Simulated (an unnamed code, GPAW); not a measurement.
# Optical response of a layer of WSO (model structure)

Wanted: the polarisability per area and the absorbance of a WSO (model structure) sheet. The cell was made here by substitution or stacking, whether or not such a phase is known. The cell is first relaxed with the unnamed code.

Main program and level: GPAW 26.7.0; DFT, PBE, plane-wave PAW (GPAW data sets), scalar-relativistic, RPA, optical limit.

## 1. The structure

The cell holds 3 atoms: 1 W, 1 S and 1 O. Its edges and angles: a = 2.880 Å, b = 2.880 Å, c = 29.460 Å, α = 90.0°, β = 90.0°, γ = 120.0°. The S of the upper face replaced by O in a single layer of WS2. Vacuum lies along c. The height across the vacuum is the one that the program set for its solve, not the one typed.

## 2. Relaxation

Spectra hang on bond lengths, so the cell is first brought to its minimum.

This step: DFT, PBE, plane-wave PAW, default files, scalar-relativistic, relaxation (unnamed code).

input.yaml

```yaml
crystal:
  lattice:
    - [2.8799516066, 2.9e-09, 0.0]
    - [-1.4399758058, 2.4941112515, 0.0]
    - [0.0, 0.0, 19.125]
  atoms:
    - { symbol: W, position: [0.0, 0.0, 0.5] }
    - { symbol: S, position: [0.3333333333, 0.6666666667, 0.42600938] }
    - { symbol: O, position: [0.3333333333, 0.6666666667, 0.57399062] }
  periodic: [true, true, false]
kpoints:
  mp_grid: { grid: [9, 9, 1] }
scf:
  occupations: { method: fermi_dirac, width: 0.05 }
hamiltonian:
  xc: pbe
output:
  forces: true
  stress: true
relax:
  f_tol: 0.02
  max_steps: 50
  cell: {}
```

The run is started by

```sh
$ dft run input.yaml --threads 1 --pin off --max-ram 4096MiB --backend cpu --events-out ev --progress --plain --runs-dir out
```

Numbers of over 12 decimals in the logs are rounded to 6 here.

Log:

```text
Warning: crystal.periodic: the lattice vector that does not repeat stood 0.000° off the slab's normal, 19.125 Å along it as the deck builds it. The run solves the slab on a vector along the normal, 29.460 Å long, with every atom where it was (on the deck's vector they left 16.29 Å outside them, and the widest stretch free of ions among them is 1.42 Å). A fractional position that the run reports is one of the run's ce [...]
crystal.periodic: the lattice vector that does not repeat stood 0.000° off the slab's normal, 19.125 Å along it as the deck builds it. The run solves the slab on a vector along the normal, 29.460 Å long, with every atom where it was (on the deck's vector they left 16.29 Å outside them, and the widest stretch free of ions among them is 1.42 Å). A fractional position that the run reports is one of the run's cell, which [...]
Engine: dft, aarch64-unknown-linux-gnu
Pseudopotentials: kind: paw
Pseudopotential: W, paw, valence charge 14, recommended cutoff 420 eV (normal), W.paw
Pseudopotential: S, paw, valence charge 6, recommended cutoff 420 eV (normal), S.paw
Pseudopotential: O, paw, valence charge 6, recommended cutoff 420 eV (normal), O.paw
Functional definition: PBE
  parameter kappa = 0.804
  parameter beta = 0.066725
  exchange = pbe_x(kappa = kappa, mu = beta*pi^2/3)
  correlation = pbe_c(beta = beta)
Crystal: 3 atoms, lattice volume = 211.611 Å³
Basis set: ecut = 420 eV, 4143 PW (Γ), exchange–correlation on 40×40×400 points (8 copies of the dense FFT grid, shifted against one another)
Bands: 17, of which v1, the nominal top of the filled ones, is band 13 counted from 1 (12 counted from 0)
Symmetry: 6 space group operations
Space group: P3m1 (ITA 156), of the structure as read, at distance tolerance 6.0e-5 Å
k-points: 12 of 81 (time reversal used)
Non-local potential: W, projectors of the file, l = 0: 3, l = 1: 2, l = 2: 2, l = 3: 1
Non-local potential: S, projectors of the file, l = 0: 2, l = 1: 2, l = 2: 2
Non-local potential: O, projectors of the file, l = 0: 2, l = 1: 2, l = 2: 1
PAW form: soft (Blöchl's): semilocal exchange-correlation on the pseudo side does not see the compensation charge
PAW one-centre angular grid: W, 590 points (default); XC on 64 Gauss nodes
PAW one-centre angular grid: S, 110 points (default); XC on 64 Gauss nodes
PAW one-centre angular grid: O, 110 points (default); XC on 64 Gauss nodes
Initial density: superposition of atomic densities (neutral atoms: chi_scale 0, normalization atom), corrected by the library's trained network
Initial wavefunctions: pseudopotential atomic-orbital guess
Functional: x = pbe(κ = 0.804, μ = 0.219515), c = pbe(β = 0.066725)
SCF iter   1: F=—  HF=-11854.254635 eV  |F-HF|=—  |Δ(HF+E_count)|=         —  Δρ=1.21e-2  dr2=1.43e0  ethr=1.77e-3  ⟨swp⟩=15.5  Hψ=2221  notcnv=0
preconditioner: auto → Resta (q_TF=auto, 1.924 Å⁻¹)  ε∞=2.1  [insulator: Δε(μ)=2.115 eV  Ē_g=10.315 eV  σ=0.050 eV  W_gap=1.00  n_scr=18 (ndim 8)  ℏωp=10.8 eV  f_vac=0.789  D(μ)=0.00/eV (n_scr^D=0)  ε∞_Penn≈2.1  vacuum switching on, ρ_ref=7.7e-3 e/Å³]
SCF iter   2: F=—  HF=-11854.647453 eV  |F-HF|=—  |Δ(HF+E_count)|=   3.93e-1  Δρ=2.65e-2  dr2=4.89e0  ethr=1.77e-3  ⟨swp⟩=5.8  Hψ=740  notcnv=0  recentre
SCF iter   3: F=—  HF=-11854.128324 eV  |F-HF|=—  |Δ(HF+E_count)|=   5.19e-1  Δρ=2.95e-3  dr2=1.04e-2  ethr=1.77e-3  ⟨swp⟩=4.8  Hψ=585  notcnv=0
SCF iter   4: F=—  HF=-11854.136923 eV  |F-HF|=—  |Δ(HF+E_count)|=   8.60e-3  Δρ=3.11e-3  dr2=4.47e-2  ethr=4.01e-5  ⟨swp⟩=4.2  Hψ=745  notcnv=0
SCF iter   5: F=—  HF=-11854.131993 eV  |F-HF|=—  |Δ(HF+E_count)|=   4.93e-3  Δρ=7.26e-4  dr2=5.89e-3  ethr=4.01e-5  ⟨swp⟩=3.0  Hψ=403  notcnv=0
SCF iter   6: F=—  HF=-11854.131549 eV  |F-HF|=—  |Δ(HF+E_count)|=   4.43e-4  Δρ=2.60e-4  dr2=3.52e-4  ethr=2.27e-5  ⟨swp⟩=2.2  Hψ=277  notcnv=0
SCF iter   7: F=—  HF=-11854.131562 eV  |F-HF|=—  |Δ(HF+E_count)|=   1.29e-5  Δρ=7.40e-5  dr2=5.53e-5  ethr=1.36e-6  ⟨swp⟩=3.6  Hψ=487  notcnv=0
SCF iter   8: F=—  HF=-11854.131518 eV  |F-HF|=—  |Δ(HF+E_count)|=   4.41e-5  Δρ=3.35e-5  dr2=5.40e-6  ethr=2.13e-7  ⟨swp⟩=3.6  Hψ=450  notcnv=0
SCF iter   9: F=—  HF=-11854.131517 eV  |F-HF|=—  |Δ(HF+E_count)|=   7.05e-7  Δρ=1.16e-5  dr2=4.16e-7  ethr=2.08e-8  ⟨swp⟩=2.7  Hψ=361  notcnv=0
SCF iter  10: F=-11854.131517 eV  HF=-11854.131517 eV  |F-HF|=9.53e-10  |Δ(HF+E_count)|=   3.19e-8  Δρ=1.13e-6  dr2=2.12e-9  ethr=3.85e-10  ⟨swp⟩=9.2  Hψ=1197  notcnv=0
SCF 1 converged in 10 iterations: F = -11854.131517 eV  dr2 = 2.12e-9
  greatest PAW one-centre occupation: 0.999 electrons in one spin orbital (limit 2), on the W atom at site 0 (counted from 0), in its partial waves of l = 0
relax step   1: F+E_penalty+E_count = -11854.13151721 eV  Δ(F+E_penalty+E_count) = +0.000e0 eV  max|allowed force component| = 1.122e1 eV/Å  Δτ_max = 0.0000 Å  P = +20.427 N/m  Ω = 211.611 Å³  fix = [c, alpha, beta]  reactions: c +0.000 N/m  (10 SCF iters, dr2 threshold 1.00e-7 eV, accepted)
Crystal: 3 atoms, lattice volume = 232.777 Å³
Basis set: ecut = 420 eV, 4455 PW (Γ), exchange–correlation on 40×40×400 points (8 copies of the dense FFT grid, shifted against one another)
Initial density: handed on by an earlier stage of this run
Initial wavefunctions: those handed on with the density
iter 1 solved again at ethr=2.05e-3 eV; its pass at ethr=3.10e-3 eV (dr2=5.33e-1 eV) is discarded
SCF iter   1: F=—  HF=-11855.736349 eV  |F-HF|=—  |Δ(HF+E_count)|=         —  Δρ=1.66e-2  dr2=5.33e-1  ethr=2.05e-3  ⟨swp⟩=1.2  Hψ=2300  notcnv=0
preconditioner: auto → none  [insulator: Δε(μ)=1.269 eV  Ē_g=10.268 eV  σ=0.050 eV  W_gap=1.00  n_scr=16 (ndim 8)  ℏωp=10.3 eV  f_vac=0.790  D(μ)=0.00/eV (n_scr^D=0)  ε∞_Penn≈2.0]
SCF iter   2: F=—  HF=-11855.700659 eV  |F-HF|=—  |Δ(HF+E_count)|=   3.57e-2  Δρ=1.13e-2  dr2=7.13e-1  ethr=2.05e-3  ⟨swp⟩=4.1  Hψ=525  notcnv=0
SCF iter   3: F=—  HF=-11855.644803 eV  |F-HF|=—  |Δ(HF+E_count)|=   5.59e-2  Δρ=5.45e-3  dr2=4.75e-1  ethr=2.05e-3  ⟨swp⟩=4.2  Hψ=515  notcnv=0
SCF iter   4: F=—  HF=-11855.601943 eV  |F-HF|=—  |Δ(HF+E_count)|=   4.29e-2  Δρ=3.55e-3  dr2=2.29e-2  ethr=1.83e-3  ⟨swp⟩=3.2  Hψ=323  notcnv=0
SCF iter   5: F=—  HF=-11855.599058 eV  |F-HF|=—  |Δ(HF+E_count)|=   2.88e-3  Δρ=1.98e-3  dr2=4.08e-3  ethr=8.80e-5  ⟨swp⟩=3.4  Hψ=516  notcnv=0
SCF iter   6: F=—  HF=-11855.599836 eV  |F-HF|=—  |Δ(HF+E_count)|=   7.78e-4  Δρ=5.76e-4  dr2=3.78e-4  ethr=1.57e-5  ⟨swp⟩=3.7  Hψ=457  notcnv=0
SCF iter   7: F=—  HF=-11855.599891 eV  |F-HF|=—  |Δ(HF+E_count)|=   5.46e-5  Δρ=1.84e-4  dr2=4.58e-5  ethr=1.45e-6  ⟨swp⟩=3.3  Hψ=404  notcnv=0
[...]
SCF iter   1: F=—  HF=-11855.674944 eV  |F-HF|=—  |Δ(HF+E_count)|=         —  Δρ=3.89e-3  dr2=2.98e-2  ethr=1.24e-4  ⟨swp⟩=3.6  Hψ=2079  notcnv=0
preconditioner: auto → none  [insulator: Δε(μ)=1.627 eV  Ē_g=10.068 eV  σ=0.050 eV  W_gap=1.00  n_scr=16 (ndim 8)  ℏωp=10.4 eV  f_vac=0.787  D(μ)=0.00/eV (n_scr^D=0)  ε∞_Penn≈2.1]
SCF iter   2: F=—  HF=-11855.667564 eV  |F-HF|=—  |Δ(HF+E_count)|=   7.38e-3  Δρ=1.55e-3  dr2=2.60e-2  ethr=1.15e-4  ⟨swp⟩=3.2  Hψ=461  notcnv=0
SCF iter   3: F=—  HF=-11855.676008 eV  |F-HF|=—  |Δ(HF+E_count)|=   8.44e-3  Δρ=2.52e-3  dr2=1.13e-1  ethr=9.98e-5  ⟨swp⟩=4.2  Hψ=482  notcnv=0  recentre
SCF iter   4: F=—  HF=-11855.664981 eV  |F-HF|=—  |Δ(HF+E_count)|=   1.10e-2  Δρ=6.82e-4  dr2=3.26e-4  ethr=9.98e-5  ⟨swp⟩=3.6  Hψ=445  notcnv=0
SCF iter   5: F=—  HF=-11855.665051 eV  |F-HF|=—  |Δ(HF+E_count)|=   7.00e-5  Δρ=1.76e-4  dr2=1.07e-4  ethr=1.25e-6  ⟨swp⟩=4.6  Hψ=551  notcnv=0
SCF iter   6: F=—  HF=-11855.664985 eV  |F-HF|=—  |Δ(HF+E_count)|=   6.56e-5  Δρ=9.63e-5  dr2=2.72e-5  ethr=4.13e-7  ⟨swp⟩=3.3  Hψ=376  notcnv=0
SCF iter   7: F=—  HF=-11855.664982 eV  |F-HF|=—  |Δ(HF+E_count)|=   3.71e-6  Δρ=4.59e-5  dr2=2.06e-6  ethr=1.05e-7  ⟨swp⟩=2.8  Hψ=341  notcnv=0
SCF iter   8: F=—  HF=-11855.664982 eV  |F-HF|=—  |Δ(HF+E_count)|=   2.13e-7  Δρ=9.41e-6  dr2=3.61e-7  ethr=7.92e-9  ⟨swp⟩=3.0  Hψ=440  notcnv=0
SCF iter   9: F=-11855.664982 eV  HF=-11855.664982 eV  |F-HF|=1.79e-8  |Δ(HF+E_count)|=   6.81e-8  Δρ=2.43e-6  dr2=2.15e-8  ethr=1.15e-9  ⟨swp⟩=7.7  Hψ=1013  notcnv=0
SCF 3 converged in 9 iterations: F = -11855.664982 eV  dr2 = 2.15e-8
relax step   3: F+E_penalty+E_count = -11855.66498187 eV  Δ(F+E_penalty+E_count) = -6.512e-2 eV  max|allowed force component| = 1.430e-1 eV/Å  Δτ_max = 0.0591 Å  P = +0.161 N/m  Ω = 229.392 Å³  energy of the carried Pulay correction = -7.031e-3 eV  fix = [c, alpha, beta]  reactions: c +0.000 N/m  (9 SCF iters, dr2 threshold 3.00e-7 eV, accepted)
[...]
relax step   4: F+E_penalty+E_count = -11855.66534109 eV  Δ(F+E_penalty+E_count) = -3.592e-4 eV  max|allowed force component| = 1.052e-2 eV/Å  Δτ_max = 0.0059 Å  P = -0.140 N/m  Ω = 230.176 Å³  energy of the carried Pulay correction = -7.328e-3 eV  fix = [c, alpha, beta]  reactions: c -0.000 N/m  (6 SCF iters, dr2 threshold 3.00e-7 eV, accepted)
[...]
relax step   5: F+E_penalty+E_count = -11855.66543612 eV  Δ(F+E_penalty+E_count) = -9.503e-5 eV  max|allowed force component| = 6.401e-3 eV/Å  Δτ_max = 0.0002 Å  P = -0.032 N/m  Ω = 230.003 Å³  energy of the carried Pulay correction = -7.262e-3 eV  fix = [c, alpha, beta]  reactions: c -0.000 N/m  (6 SCF iters, dr2 threshold 2.97e-8 eV, accepted)
[...]
relax step   6: F+E_penalty+E_count = -11855.67706875 eV  Δ(F+E_penalty+E_count) = -1.163e-2 eV  max|allowed force component| = 7.177e-3 eV/Å  Δτ_max = 0.0000 Å  P = +0.230 N/m  Ω = 230.003 Å³  fix = [c, alpha, beta]  reactions: c +0.000 N/m  stress off target by 2.30e-1 N/m on what of the cell is left free  SCF on the basis re-selected at this cell (its energy is not comparable with the rows above)  (11 SCF iters)
[...]
relax step   7: F+E_penalty+E_count = -11855.67702948 eV  Δ(F+E_penalty+E_count) = +3.927e-5 eV  max|allowed force component| = 5.948e-4 eV/Å  Δτ_max = 0.0011 Å  P = +0.016 N/m  Ω = 230.410 Å³  energy of the carried Pulay correction = -1.497e-4 eV  fix = [c, alpha, beta]  reactions: c +0.000 N/m  (6 SCF iters, dr2 threshold 8.04e-8 eV, accepted)
iter 1 solved again at ethr=2.43e-7 eV; its pass at ethr=3.10e-3 eV (dr2=6.31e-5 eV) is discarded
SCF iter   1: F=—  HF=-11855.677098 eV  |F-HF|=—  |Δ(HF+E_count)|=         —  Δρ=1.48e-5  dr2=4.08e-8  ethr=2.43e-7  ⟨swp⟩=7.0  Hψ=3220  notcnv=0
eigensolver tolerance schedule: the retry pair's looser diagonalisation over-reported the residual by 1543.89 of it (diagonalisation noise at 0.14 of the residual, at the tolerance the schedule requests for it); recorded, not acted on — ethr = c·dr2/N_el stays at c = 1.0e-1
preconditioner: auto → none  [insulator: Δε(μ)=1.552 eV  Ē_g=10.041 eV  σ=0.050 eV  W_gap=1.00  n_scr=16 (ndim 8)  ℏωp=10.4 eV  f_vac=0.788  D(μ)=0.00/eV (n_scr^D=0)  ε∞_Penn≈2.1]
SCF iter   2: F=—  HF=-11855.677159 eV  |F-HF|=—  |Δ(HF+E_count)|=   6.11e-5  Δρ=8.00e-6  dr2=1.65e-7  ethr=1.57e-10  ⟨swp⟩=5.8  Hψ=729  notcnv=0
SCF iter   3: F=—  HF=-11855.677176 eV  |F-HF|=—  |Δ(HF+E_count)|=   1.62e-5  Δρ=6.69e-6  dr2=1.98e-7  ethr=1.57e-10  ⟨swp⟩=4.6  Hψ=471  notcnv=0
SCF iter   4: F=—  HF=-11855.677197 eV  |F-HF|=—  |Δ(HF+E_count)|=   2.16e-5  Δρ=3.63e-6  dr2=1.46e-8  ethr=1.57e-10  ⟨swp⟩=3.2  Hψ=319  notcnv=0
SCF iter   5: F=—  HF=-11855.677210 eV  |F-HF|=—  |Δ(HF+E_count)|=   1.30e-5  Δρ=1.27e-6  dr2=5.64e-10  ethr=5.60e-11  ⟨swp⟩=3.5  Hψ=379  notcnv=0
SCF iter   6: F=—  HF=-11855.677214 eV  |F-HF|=—  |Δ(HF+E_count)|=   4.12e-6  Δρ=4.20e-7  dr2=5.17e-11  ethr=2.17e-12  ⟨swp⟩=4.4  Hψ=527  notcnv=0
SCF iter   7: F=-11855.677215 eV  HF=-11855.677215 eV  |F-HF|=1.14e-7  |Δ(HF+E_count)|=   9.24e-7  Δρ=9.60e-8  dr2=9.02e-12  ethr=1.00e-12  ⟨swp⟩=12.8  Hψ=1552  notcnv=0
SCF 8 converged in 7 iterations: F = -11855.677215 eV  dr2 = 9.02e-12
relax step   8: F+E_penalty+E_count = -11855.67721534 eV  Δ(F+E_penalty+E_count) = -1.859e-4 eV  max|allowed force component| = 6.500e-4 eV/Å  Δτ_max = 0.0000 Å  P = +0.018 N/m  Ω = 230.410 Å³  fix = [c, alpha, beta]  reactions: c +0.000 N/m  stress off target by 1.75e-2 N/m on what of the cell is left free  SCF on the basis re-selected at this cell (its energy is not comparable with the rows above)  (7 SCF iters)
basis re-selected at this cell: Δ(F+E_penalty+E_count) = -1.859e-4 eV, ΔP = +0.001 N/m vs the last step (what re-selecting the basis moved, of the pressure what is left beyond the Pulay correction that the steps carried, after the strain that the cell walked since its last selection, with what the two solves' SCF thresholds leave and, on support functions, any second-order correction that the steps lacked; it is no m [...]
SCF converged after 7 iterations
Free energy (F): -11855.677215 eV
Harris-Foulkes:  -11855.677215 eV  (|F-HF|=1.14e-7)
Internal energy: -11855.677215 eV  (E = F + TS)
E sigma→0 (E₀):  -11855.677215 eV
Entropy (-TS):   -0.000000 eV (-0.000 meV/atom)
Fermi energy:    -4.855308 eV
--- Per-component energies (eV) ---
  E_band       = -656.008937
  E_kinetic    = 732.640140
  E_local      = -49172.338095  (includes V_loc(G=0)·N_el)
  E_nonlocal   = 76.056020
  E_hartree    = 24146.641452
  E_xc         = -438.077956
  E_vxc        = -420.693563  (∫ρ·V_xc dr)
  E_paw        = -9320.191461  (= ΣΔE_a)
  E_vpaw       = -164.958807  (= ΣTr[D̂ρ^β])
  E_aug_tail   = 0.002362  (compensation charges beyond the density's cutoff)
  E_ewald      = 22119.590324
  E_smearing   = -0.000000  (= −TS)
  E_closure    = -0.000000  (closes the sum)
  Σ components = -11855.677215   (vs F -11855.677215, Δ=0.00e0)
--- Forces (eV/Å), atoms counted from 1 ---
  atom   1  W     -0.00000000    -0.00000000    -0.00037107
  atom   2  S     -0.00000000    -0.00000000     0.00064996
  atom   3  O     -0.00000000     0.00000000    -0.00027902
  max |Σ_I F_I| component: 1.30e-7 eV/Å
--- 2D stress c σ (N/m, compression-positive) ---
        0.017537      -0.000000       0.000000
       -0.000000       0.017537      -0.000000
        0.000000      -0.000000       0.000000
  P = ½ c Tr σ = 0.0175 N/m
--- Relaxed structure (6 steps of the walk, 6 accepted, 2 SCFs on fresh bases) ---
  F+E_penalty+E_count = -11855.67721534 eV   max|allowed force component| = 6.500e-4 eV/Å   (the final SCF, on the basis selected at the relaxed cell)
  cell:  # Å, volume = 230.4102 Å³
    - [3.005157, 3.0191641659438577e-9, 0]
    - [-1.502578, 2.602542, 0]
    - [0, 0, 29.46028243]
  atoms:
    - { symbol: W, position: [2.668080997156827e-17, 5.1352432735995534e-17, 0.329897] }
    - { symbol: S, position: [0.333333, 0.666667, 0.274403] }
    - { symbol: O, position: [0.333333, 0.666667, 0.369468] }
```

Wall time 41 s (1 thread of Arm Neoverse V1, shared host); peak memory 0.38 GiB.

With the open boundary the program solves in a cell lengthened to 29.5 Å along the normal; volumes below are of that cell.

Step by step:

```
step  energy less that of the first step (eV)  largest force component (eV/Å)  volume (Å³)
   1                                   0.0000                         11.2222       211.61
   2                                  -1.4683                          1.6132       232.78
   3                                  -1.5335                          0.1429       229.39
   4                                  -1.5338                          0.0105       230.18
   5                                  -1.5339                          0.0064       230.00
  6*                                  -1.5456                          0.0072       230.00
   7                                  -1.5455                          0.0006       230.41
  8*                                  -1.5457                          0.0006       230.41
```

Relaxation steps marked * repeat the geometry before them on a plane-wave basis chosen anew for their cell, so energy and pressure can jump there.

Forces are held to the 6 operations that the run works with; a distortion that breaks them can't arise in this run.

```
cell as run  before  after  change
      a (Å)   2.880  3.005  +4.3 %
      b (Å)   2.880  3.005  +4.3 %
```

The atoms that moved most (Å, along periodic axes as changes of fractional coordinates times the final cell, across vacuum about the mean position):

```
atom     dx     dy      dz  length
  W1  0.000  0.000   0.156   0.156
  O3  0.000  0.000  -0.093   0.093
  S2  0.000  0.000  -0.063   0.063
```

The relaxed structure:

```cif
data_structure
_symmetry_space_group_name_H-M 'P 1'
_symmetry_Int_Tables_number 1
_cell_length_a 3.0052
_cell_length_b 3.0052
_cell_length_c 29.4603
_cell_angle_alpha 90.000
_cell_angle_beta 90.000
_cell_angle_gamma 120.000
_cell_volume 230.41
loop_
_atom_site_label
_atom_site_type_symbol
_atom_site_fract_x
_atom_site_fract_y
_atom_site_fract_z
_atom_site_occupancy
W1 W 0.00000 0.00000 0.32990 1
S2 S 0.33333 0.66667 0.27440 1
O3 O 0.33333 0.66667 0.36947 1
```

The relaxation ends with a largest force component of 6.5e-4 eV/Å.

(Part 1 of 3 ends here.)

[Machine, clock and banner lines and Python warnings are left out of the logs.]

[Logs are printed without paths, hosts, clocks, repeated set-up lines and the standing remarks that a program may print on its own settings, such as how far it seeks lower states.]

[Hosts, paths, dates, database ids (printed as entryN), source tags and the programs' standing remarks are cut or masked in the printed files.]
